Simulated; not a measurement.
# Band gap of SnF4 (I4/mmm) from density functionals to GW, part 2 of 2

Aim: the gap of SnF4 (I4/mmm) at several levels of theory on one structure, with the time that each takes.

Density functionals, hybrids and G0W0, plane waves, PAW. Known limits of the many-body steps: finite bands, screening cutoff and k mesh; no spin-orbit coupling in G0W0.

So far. Step 5 (r2SCAN on the 8×8×8 mesh): Over mesh and listed points the gap is 4.317 eV, from k = (0.000, 0.000, 0.500) to k = Γ. The least direct gap found is 4.557 eV, at k = Γ. r2SCAN against PBE: 4.317 − 3.561 = +0.756 eV. The runs also differ in plane-wave cutoff (420 eV and 500 eV), so how much of this comes from the functional alone is not known. Step 6 (HSE06 on the 6×6×6 mesh): Over mesh and listed points the gap is 5.764 eV, from k = (0.000, 0.000, 0.500) to k = Γ.

In doubt: masses and optical values from hybrid runs of this build are listed as unsure (steps 10, 11), which bears on the screening that GW takes from such a start.

## Step 7: PBE0 on the 6×6×6 mesh

PBE0 mixes in a quarter of exact exchange at all distances.

This step: DFT, PBE0, plane waves, PAW.

input.yaml

```yaml
crystal:
  lattice:
    - [-2.025, 2.025, 3.965]
    - [2.025, -2.025, 3.965]
    - [2.025, 2.025, -3.965]
  atoms:
    - { symbol: Sn, position: [0.0, 0.0, 0.0] }
    - { symbol: F, position: [0.237, 0.237, 0.0] }
    - { symbol: F, position: [0.763, 0.763, 0.0] }
    - { symbol: F, position: [0.5, 0.0, 0.5] }
    - { symbol: F, position: [0.0, 0.5, 0.5] }
kpoints:
  mp_grid: { grid: [6, 6, 6] }
  band_path:
    path:
      - [0.0, 0.0, 0.0]
      - [0.0, 0.0, 0.5]
      - [0.25, 0.25, 0.25]
      - [0.0, 0.5, 0.0]
      - [0.5, 0.5, -0.5]
      - [0.3152084205, 0.6847915795, -0.3152084205]
      - [-0.3152084205, 0.3152084205, 0.3152084205]
      - [-0.1304168409, 0.1304168409, 0.5]
    npoints: 1
hamiltonian:
  xc: pbe0
scf:
  occupations: { method: fixed }
  n_extra_bands: 5
output:
  forces: true
  stress: true
  eigenvalues: true
```

The run is started by

```bash
dft run input.yaml --threads 3 --pin off --max-ram 64512MiB --backend cuda --events-out ev --progress --plain --runs-dir out --devices 1 --max-vram 24GiB  # rebuilt from the run's record
```

Numbers of over 12 decimals in the logs are rounded to 6 here.

Log:

```text
[...]
GPUs: using 1 of 1 available (devices: 1).
[...]
GPU FFT provider: cuFFT
GPU libraries: cuBLAS 13.8.2, cuFFT 12.4.0, cuSOLVER 12.3.4
Crystal: 5 atoms, lattice volume = 65.036 Å³
Basis set: ecut = 420 eV, 1273 PW (Γ), exchange–correlation on 72×72×72 points (8 copies of the dense FFT grid, shifted against one another)
[...]
--- Band table (eV; the first three rows and the last of 30) ---
  k-point 0: bands = [... 17 lower, -0.7117, -0.5929, 0.3232, 0.3232, 7.0859, 15.4949, 16.8732, 16.8732, ... 1 higher]
  k-point 1: bands = [... 17 lower, -0.4905, -0.4145, -0.1164, 0.3292, 7.9700, 15.7042, 15.7713, 16.8710, ... 1 higher]
  k-point 2: bands = [... 17 lower, -0.3841, -0.2192, 0.2150, 0.3145, 10.0383, 13.6957, 14.8612, 15.8742, ... 1 higher]
  k-point 29: bands = [... 17 lower, -0.5360, -0.5360, 0.3909, 0.3909, 8.3859, 14.2952, 16.2911, 17.4486, ... 1 higher]
[key lines of the parts left out:]
Free energy (F): -9261.418382 eV
Fermi energy:    0.555745 eV
P = ⅓ Tr σ = 2.6024 GPa (26.024 kbar)
```

Run time: 54 s. Hardware: 1 × NVIDIA H100 80GB HBM3 (shared by 3 runs) with 3 threads of AMD EPYC 7R13 (Zen 3), shared host; peak memory 3 GiB.

This step gave:

| Item | Value |
| --- | --- |
| gap | 6.530 eV |
| valence top at | X |
| conduction bottom at | Γ |
| least direct gap | 6.763 eV |
| exact-exchange fraction | 0.25 |

Over mesh and listed points the gap is 6.530 eV, from k = (0.000, 0.000, 0.500) to k = Γ. The least direct gap found is 6.763 eV, at k = Γ. PBE0 against HSE06: 6.530 − 5.764 = +0.766 eV, with the same mesh, files and cutoff, and both edges at the same k points. The program's warnings for this run: stress exchange threshold loose; stress scf threshold loose.

## Step 8: DDH-PBE0 on the 6×6×6 mesh

The input asks for a share of exact exchange of one over the crystal's ε∞, which the program works out first.

This step: DFT, dielectric-dependent PBE0 (fraction 1/eps_inf of PBE), plane waves, PAW.

input.yaml: that of step 7 with these lines changed.

```diff
@@ -11,2 +11,3 @@
     - { symbol: F, position: [0.0, 0.5, 0.5] }
+  host: atoms
 kpoints:
@@ -25,3 +26,6 @@
 hamiltonian:
-  xc: pbe0
+  xc:
+    exchange: pbe
+    correlation: pbe
+    exx: { coeff: inverse_dielectric }
 scf:
@@ -33 +37,5 @@
   eigenvalues: true
+  write_density: true
+  write_potential: true
+  elf: true
+  volumetric_format: npy
```

Log:

```text
[...]
the fraction of exact exchange is that of a crystal of Sn1F4
GPUs: using 1 of 1 available (devices: 1).
[...]
a weight of exact exchange comes from the crystal, and the text's number only plans the run
Solving k-mesh 4×4×4 for the fraction of exact exchange
[...]
--- Band table (eV; the first three rows and the last of 30) ---
  k-point 0: bands = [... 17 lower, -2.1404, -1.9361, -1.0695, -1.0695, 7.6673, 16.1257, 17.6917, 17.6917, ... 1 higher]
  k-point 1: bands = [... 17 lower, -1.9222, -1.8329, -1.5037, -1.0634, 8.5801, 16.4182, 16.5385, 17.5997, ... 1 higher]
  k-point 2: bands = [... 17 lower, -1.6485, -1.6216, -1.1877, -1.0791, 10.7340, 14.3823, 15.6552, 16.6111, ... 1 higher]
  k-point 29: bands = [... 17 lower, -1.9603, -1.9603, -1.0087, -1.0087, 9.0340, 14.9349, 16.8503, 18.3148, ... 1 higher]
[key lines of the parts left out:]
Free energy (F): -9263.634473 eV
Fermi energy:    -0.839495 eV
P = ⅓ Tr σ = -0.8127 GPa (-8.127 kbar)
```

The job ended after 77 s (1 × NVIDIA H100 80GB HBM3 (shared by 3 runs) with 3 threads; peak memory 3.1 GiB).

Numbers from this step:

| Item | Value |
| --- | --- |
| gap | 8.507 eV |
| valence top at | X |
| conduction bottom at | Γ |
| least direct gap | 8.737 eV |
| exact-exchange fraction | 0.4090 |

Over mesh and listed points the gap is 8.507 eV, from k = (0.000, 0.000, 0.500) to k = Γ. The least direct gap found is 8.737 eV, at k = Γ. DDH-PBE0 against PBE0: 8.507 − 6.530 = +1.977 eV, with the same mesh, files and cutoff, and both edges at the same k points. The program's warnings for this run: stress exchange threshold loose; stress scf threshold loose.

## Step 9: G0W0@PBE, 6×6×6 mesh, 417 empty bands, screening to 200 eV

G0W0 replaces the xc potential by a self-energy built once from the orbitals of the start. Levels are corrected in the window of bands that the input names, at points of the mesh.

This step: G0W0 on PBE, plane waves, PAW.

input.yaml

```yaml
crystal:
  lattice:
    - [-2.025, 2.025, 3.965]
    - [2.025, -2.025, 3.965]
    - [2.025, 2.025, -3.965]
  atoms:
    - { symbol: Sn, position: [0.0, 0.0, 0.0] }
    - { symbol: F, position: [0.237, 0.237, 0.0] }
    - { symbol: F, position: [0.763, 0.763, 0.0] }
    - { symbol: F, position: [0.5, 0.0, 0.5] }
    - { symbol: F, position: [0.0, 0.5, 0.5] }
kpoints:
  mp_grid: { grid: [6, 6, 6] }
hamiltonian:
  xc: pbe
scf:
  occupations: { method: fixed }
gw:
  n_empty_bands: 417
  ecut_chi: 200.0
  qp_bands: [v2, c2]
  qp_kpoints: band_edges
  screening: { model: contour_deformation }
```

Log:

```text
GPUs: using 1 of 1 available (devices: 1).
[...]
GPU FFT provider: cuFFT
GPU libraries: cuBLAS 13.8.2, cuFFT 12.4.0, cuSOLVER 12.3.4
Crystal: 5 atoms, lattice volume = 65.036 Å³
Basis set: ecut = 420 eV, 1273 PW (Γ)
Bands: 26, of which v1, the nominal top of the filled ones, is band 21 counted from 1 (20 counted from 0)
Symmetry: 16 space group operations
[...]
k-points: 30 of 216
[...]
20    20      2.0524   -31.5971     6.0929   -23.3782  0.7562    -0.1743    -0.0735  root ?
[...]
29    20      2.5484   -32.3274     6.0822   -24.1561  0.7589     0.3724     0.4592  root
    29    21      2.5484   -32.3274     6.0822   -24.1561  0.7589     0.3724     0.4592  root
    29    22      7.4451   -16.8376    -3.3318   -21.7355  0.8314     9.0279     9.0112  root
    29    23     13.2867    -9.1544    -3.7042   -14.2317  0.8485    14.6646    14.6597  root
[key lines of the parts left out:]
SCF converged after 6 iterations
Free energy (F): -9258.211976 eV
Fermi energy:    2.705438 eV
```

Run time: 59 s. Hardware: 1 × NVIDIA H100 80GB HBM3 (shared by 3 runs) with 3 threads; peak memory 2.6 GiB.

This step gave:

```
bands summed                                    : 438
RPA ε∞ on this mesh (eigenvalues)               : 2.362, 2.362, 2.362
plane waves in the screening matrix             : 429
G0W0 gap over the corrected points              : 6.916 eV
k of the valence top                            : 0, 0, -0.5
k of the conduction bottom                      : 0, 0, 0
starting gap on the mesh                        : 3.561 eV
Z at the valence top                            : 0.7603
Z at the conduction bottom                      : 0.8441
least direct G0W0 gap over the corrected points : 7.145 eV
```

Over all 30 irreducible mesh points the G0W0 gap is 6.916 eV, from k = (0.000, 0.000, -0.500) to k = Γ. The PBE gap of this run on the mesh is 3.561 eV. The two states that bound the G0W0 gap lie that far apart at the start, so the correction of the gap is 6.916 − 3.561 = +3.355 eV. The program marks 2 of the 120 corrected levels as in doubt (energies apart), neither edge state among them.

## Step 10: G0W0@HSE06, 6×6×6 mesh, 417 empty bands, screening to 200 eV

This step: G0W0 on HSE06, plane waves, PAW.

input.yaml: that of step 9 with these lines changed.

```diff
@@ -14,3 +14,3 @@
 hamiltonian:
-  xc: pbe
+  xc: hse06
 scf:
```

Log:

```text
GPUs: using 1 of 1 available (devices: 1).
[...]
GPU FFT provider: cuFFT
GPU libraries: cuBLAS 13.8.2, cuFFT 12.4.0, cuSOLVER 12.3.4
Crystal: 5 atoms, lattice volume = 65.036 Å³
Basis set: ecut = 420 eV, 1273 PW (Γ)
Bands: 26, of which v1, the nominal top of the filled ones, is band 21 counted from 1 (20 counted from 0)
Symmetry: 16 space group operations
[...]
k-points: 30 of 216
[...]
1    22      7.6083   -13.9533    -3.1981   -18.4069  0.8743     8.8696     8.8639  root
     1    23     15.3251    -8.8894    -3.7539   -13.8258  0.8676    16.5155    16.5077  root
[...]
29    20      0.8042   -32.3449     5.1113   -26.0706  0.8051    -0.3721    -0.3588  root
    29    21      0.8042   -32.3449     5.1113   -26.0706  0.8051    -0.3721    -0.3588  root
    29    22      8.0152   -15.7668    -3.3022   -20.4617  0.8670     9.4153     9.4080  root
    29    23     13.9197    -8.4393    -3.3620   -12.9368  0.8766    15.0641    15.0551  root
[key lines of the parts left out:]
Free energy (F): -9261.722598 eV
Fermi energy:    0.968126 eV
```

Elapsed: 1.7 min, on 1 × NVIDIA H100 80GB HBM3 (shared by 3 runs) with 3 threads; peak memory 3.1 GiB.

This step gave:

```yaml
bands_summed: 438
rpa_eps_infinity_on_this_mesh_eigenvalues: 2.045, 2.045, 2.068
plane_waves_in_the_screening_matrix: 429
g0w0_gap_over_the_corrected_points: 8.083 eV
k_of_the_valence_top: 0, 0, -0.5
k_of_the_conduction_bottom: 0, 0, 0
starting_gap_on_the_mesh: 5.764 eV
z_at_the_valence_top: 0.8058
z_at_the_conduction_bottom: 0.8774
least_direct_g0w0_gap_over_the_corrected_points: 8.320 eV
```

Over 29 of 30 irreducible mesh points the G0W0 gap is 8.083 eV, from k = (0.000, 0.000, -0.500) to k = Γ. The HSE06 gap of this run on the mesh is 5.764 eV. The two states that bound the G0W0 gap lie that far apart at the start, so the correction of the gap is 8.083 − 5.764 = +2.319 eV. G0W0@HSE06 against G0W0@PBE with 438 bands: 8.083 − 6.916 = +1.167 eV, with the same mesh, files and cutoffs, and both edges at the same k points.

## Step 11: G0W0@PBE0, 6×6×6 mesh, 417 empty bands, screening to 200 eV

This step: G0W0 on PBE0, plane waves, PAW.

input.yaml: that of step 10 with these lines changed.

```diff
@@ -14,3 +14,3 @@
 hamiltonian:
-  xc: hse06
+  xc: pbe0
 scf:
```

Log:

```text
GPUs: using 1 of 1 available (devices: 1).
[...]
GPU FFT provider: cuFFT
GPU libraries: cuBLAS 13.8.2, cuFFT 12.4.0, cuSOLVER 12.3.4
Crystal: 5 atoms, lattice volume = 65.036 Å³
Basis set: ecut = 420 eV, 1273 PW (Γ)
Bands: 26, of which v1, the nominal top of the filled ones, is band 21 counted from 1 (20 counted from 0)
Symmetry: 16 space group operations
[...]
k-points: 30 of 216
[...]
1    22      7.9700   -13.9320    -3.1269   -18.0251  0.8808     8.9392     8.9363  root
     1    23     15.7044    -8.8962    -3.6407   -13.4523  0.8763    16.6251    16.6199  root
[...]
29    20      0.3909   -32.3453     4.9357   -26.4869  0.8153    -0.5389    -0.5318  root
    29    21      0.3909   -32.3453     4.9357   -26.4869  0.8153    -0.5389    -0.5318  root
    29    22      8.3859   -15.7483    -3.2292   -20.0741  0.8738     9.4864     9.4825  root
    29    23     14.2954    -8.4387    -3.2571   -12.5587  0.8847    15.1624    15.1583  root
[key lines of the parts left out:]
Free energy (F): -9261.418447 eV
Fermi energy:    0.555741 eV
```

Elapsed: 3.7 min, on 1 × NVIDIA H100 80GB HBM3 (shared by 3 runs) with 3 threads; peak memory 3 GiB; 5.3 min of CPU time.

Numbers from this step:

* bands summed: 438
* RPA ε∞ on this mesh (eigenvalues): 1.997, 1.997, 2.021
* plane waves in the screening matrix: 429
* G0W0 gap over the corrected points: 8.321 eV
* k of the valence top: 0, 0, -0.5
* k of the conduction bottom: 0, 0, 0
* starting gap on the mesh: 6.530 eV
* Z at the valence top: 0.8158
* Z at the conduction bottom: 0.8837
* least direct G0W0 gap over the corrected points: 8.559 eV

Over 29 of 30 irreducible mesh points the G0W0 gap is 8.321 eV, from k = (0.000, 0.000, -0.500) to k = Γ. The PBE0 gap of this run on the mesh is 6.530 eV. The two states that bound the G0W0 gap lie that far apart at the start, so the correction of the gap is 8.321 − 6.530 = +1.791 eV. G0W0@PBE0 against G0W0@HSE06 with 438 bands: 8.321 − 8.083 = +0.238 eV, with the same mesh, files and cutoffs, and both edges at the same k points.

## Step 12: Gap and time by level

Each gap is the least one over the points named; times are wall times on shared hosts, not benchmarks. A G0W0 time includes the run's own self-consistent start. Runs with listed points see these and the mesh alone, so an edge that moves elsewhere is missed. Rows marked * are further runs, not shown as steps, whose inputs differ from the G0W0 step on the same start in the columns given; solver thresholds can differ too. Symmetry makes (0.000, 0.000, 0.500) and (0.000, 0.000, -0.500) one point.

```
     level   mesh       files, cutoff  bands summed, screening                            points  gap (eV)             valence top  conduction bottom  least direct gap (eV)     time
       LDA  8×8×8  soft_2 PAW, 420 eV                        -            mesh and listed points     3.326   (0.000, 0.000, 0.500)                  Γ                  3.572     13 s
       PBE  8×8×8  soft_2 PAW, 420 eV                        -                     mesh and path     3.561   (0.000, 0.000, 0.500)                  Γ                  3.799     11 s
   PBE+SOC  8×8×8  soft_2 PAW, 420 eV                        -            mesh and listed points     3.565   (0.000, 0.000, 0.500)                  Γ                  3.782    5.7 s
    r2SCAN  8×8×8  soft_2 PAW, 500 eV                        -            mesh and listed points     4.317   (0.000, 0.000, 0.500)                  Γ                  4.557    4.6 s
     HSE06  6×6×6  soft_2 PAW, 420 eV                        -            mesh and listed points     5.764   (0.000, 0.000, 0.500)                  Γ                  5.998     32 s
      PBE0  6×6×6  soft_2 PAW, 420 eV                        -            mesh and listed points     6.530   (0.000, 0.000, 0.500)                  Γ                  6.763     54 s
  DDH-PBE0  6×6×6  soft_2 PAW, 420 eV                        -            mesh and listed points     8.507   (0.000, 0.000, 0.500)                  Γ                  8.737     77 s
 G0W0@PBE*  6×6×6  soft_2 PAW, 420 eV              168, 100 eV    all 30 irreducible mesh points     6.907  (0.000, 0.000, -0.500)                  Γ                  7.138     24 s
  G0W0@PBE  6×6×6  soft_2 PAW, 420 eV              438, 200 eV    all 30 irreducible mesh points     6.916  (0.000, 0.000, -0.500)                  Γ                  7.145     59 s
G0W0@HSE06  6×6×6  soft_2 PAW, 420 eV              438, 200 eV  29 of 30 irreducible mesh points     8.083  (0.000, 0.000, -0.500)                  Γ                  8.320  1.7 min
 G0W0@PBE0  6×6×6  soft_2 PAW, 420 eV              438, 200 eV  29 of 30 irreducible mesh points     8.321  (0.000, 0.000, -0.500)                  Γ                  8.559  3.7 min
```

## Step 13: Outcome

| Quantity | Value |
| --- | --- |
| LDA, over mesh and listed points | 3.326 eV |
| PBE, over mesh and path | 3.561 eV |
| PBE+SOC, over mesh and listed points | 3.565 eV |
| r2SCAN, over mesh and listed points | 4.317 eV |
| HSE06, over mesh and listed points | 5.764 eV |
| PBE0, over mesh and listed points | 6.530 eV |
| DDH-PBE0, over mesh and listed points | 8.507 eV |
| G0W0@PBE (438 bands, 6×6×6), over all 30 irreducible mesh points | 6.916 eV |
| G0W0@HSE06, over 29 of 30 irreducible mesh points | 8.083 eV |
| G0W0@PBE0, over 29 of 30 irreducible mesh points | 8.321 eV |
| known limits | finite bands, screening cutoff and k mesh; no spin-orbit coupling in G0W0 |

In words: The rows run from 3.326 eV (LDA) to 8.507 eV (DDH-PBE0). They differ in mesh, plane-wave cutoff, bands and screening cutoff of G0W0 and the points over which the gap was sought as well as in level, so only pairs that share these are like for like. PBE against LDA: 3.561 − 3.326 = +0.235 eV, with the same mesh, files and cutoff, and both edges at the same k points. PBE+SOC against PBE: 3.565 − 3.561 = +0.004 eV, with the same mesh, set of files (read in its fully relativistic form for the spin-orbit run) and cutoff, and both edges at the same k points. The spin-orbit run sees mesh and listed points alone, so its gap is an upper bound: the coupling can move an edge off these points, and the change over the zone, its sign included where it is small, is not known. PBE0 against HSE06: 6.530 − 5.764 = +0.766 eV, with the same mesh, files and cutoff, and both edges at the same k points. DDH-PBE0 against PBE0: 8.507 − 6.530 = +1.977 eV, with the same mesh, files and cutoff, and both edges at the same k points. G0W0@HSE06 against G0W0@PBE with 438 bands: 8.083 − 6.916 = +1.167 eV, with the same mesh, files and cutoffs, and both edges at the same k points. G0W0@PBE0 against G0W0@HSE06 with 438 bands: 8.321 − 8.083 = +0.238 eV, with the same mesh, files and cutoffs, and both edges at the same k points. The dielectric-dependent hybrid took 0.409 of exact exchange, against 0.25 in PBE0. G0W0@PBE (438 bands, 6×6×6) moves the gap of its own start on the mesh by 6.916 − 3.561 = +3.355 eV, between the same two levels. Both edges that PBE shows over mesh and path lie at k points where levels were corrected. Levels at other points were not corrected, so a lower G0W0 gap elsewhere in the zone is not ruled out. G0W0@HSE06 moves the gap of its own start on the mesh by 8.083 − 5.764 = +2.319 eV, between the same two levels. Both edges that HSE06 shows over mesh and listed points lie at k points where levels were corrected. Levels at other points were not corrected, so a lower G0W0 gap elsewhere in the zone is not ruled out. G0W0@PBE0 moves the gap of its own start on the mesh by 8.321 − 6.530 = +1.791 eV, between the same two levels. Both edges that PBE0 shows over mesh and listed points lie at k points where levels were corrected. Levels at other points were not corrected, so a lower G0W0 gap elsewhere in the zone is not ruled out. What spin-orbit coupling does to the G0W0 levels was not computed, so no sum with the G0W0 gap is formed. For G0W0@PBE: from 168 bands and 100 eV to 438 bands and 200 eV the gap moves by 6.916 − 6.907 = +0.009 eV; bands and screening cutoff rise together, so their parts are not told apart. Two runs can't test a law of convergence, so the limit is not known. The other G0W0 rows are shown at one basis each (438 bands), so their distance from the limit is not known here. For G0W0@PBE (438 bands, 6×6×6): the program marks 2 of the 120 corrected levels as in doubt (energies apart), neither edge state among them. The G0W0 runs are scalar-relativistic. No pair of G0W0 runs that differ in the mesh alone is shown (6×6×6 is a supercell whose nearest images lie 24 Å apart), so the error from the mesh is not known here. G0W0 is shown with one set of atomic data (soft_2 PAW), so the error from the files is not known here.

[Paths, hosts, dates, memory and timing lines, banners, echoed tables and standing remarks are left out of the program output.]

[Logs are printed without paths, hosts, clocks, repeated set-up lines and the standing remarks that a program may print on its own settings, such as how far it seeks lower states.]

[Runs of the session that timed out or met a known fault of the program may be left out.]

[Cells called generated may have been cut or substituted from an entry of the Crystallography Open Database or the Materials Project.]

[Hosts, paths, dates, database ids (printed as entryN), source tags and the programs' standing remarks are cut or masked in the printed files.]

[Where an RPA ε∞ is given, it is that of the G0W0 mesh and is not shown converged in it. Names of k-points follow the symmetry that the program found, which can be lower than the space group named. Band edges on a path are those of the sampled points; other points can move an edge, and change direct to indirect where valleys lie close.]

[Hybrid gaps are those of their k-mesh and are not shown converged in it.]
